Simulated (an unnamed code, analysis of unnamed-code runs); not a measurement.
Some values are withheld and marked by numbers in brackets.

## Spin states of V_Mg in MgO (Fm-3m)

The cell holds 53 atoms: 26 Mg and 27 O. Cell: a = 8.941 Å, b = 8.941 Å, c = 8.941 Å, α = 60.0°, β = 60.0°, γ = 60.0°. It derives from MgO (space group Fm-3m). Nearest the centre at fractional (0.667, 0.667, 0.333): O44 at 2.23 Å, O32 at 2.23 Å, O50 at 2.23 Å, O28 at 2.23 Å, O46 at 2.23 Å, O34 at 2.23 Å, Mg49 at 2.92 Å, Mg13 at 2.92 Å.

```yaml
method: plane-wave PAW DFT, PBEsol; single point of a defect supercell from a chosen pattern of moments, total moment held; PAW set soft_1 (and 1 further level or step)
program: the unnamed code and analysis of the unnamed code runs 0.2.0
settings_of_one_run: cutoff 420 eV, 1×1×1 k-mesh, smearing width 0.01 eV, host energy dense -1237.94 eV/atom, host miss at planned k 0.047773 eV/atom, planned k 1x1x1 Gamma-centred, pattern (1, 1, 1, 1), neighbours (43, 31, 49, 27), PAW set soft 1, cell from the host's, relaxed in a run of its own
cost: 8 runs, 9.4 min in all on 4 threads of Arm Neoverse N1, shared host (the runs of this entry)
notes: One k-point samples the zone, so gaps and level spacings can miss the band edges. Keep in mind: sampling at the zone centre alone can move energies of charged and open-shell states by tenths of an eV or more in cells of this size; the images are only 8.9 Å apart; PBEsol makes the gap too small and tends to spread out bound carriers.
lowest_total_moment_pbesol: [2]
next_total_moment_pbesol: [1]
```

Fill in the bracketed values.

[1] next total moment (PBEsol) (Mg26O27 (V_Mg)): 0 μB, 0.044 eV higher. Under PBEsol the 8 starts end in 3 distinct energies; a total of 2 μB lies lowest, 0.044 eV under 0 μB. A zero total with opposed moments is a broken-symmetry state, not a pure singlet.
[2] lowest total moment (PBEsol) (Mg26O27 (V_Mg)): 2 μB. Under PBEsol the 8 starts end in 3 distinct energies; a total of 2 μB lies lowest, 0.044 eV under 0 μB. A zero total with opposed moments is a broken-symmetry state, not a pure singlet.

[Logs are printed without paths, hosts, clocks, repeated set-up lines and the standing remarks that a program may print on its own settings, such as how far it seeks lower states.]

[Hosts, paths, dates, database ids (printed as entryN), source tags and the programs' standing remarks are cut or masked in the printed files.]
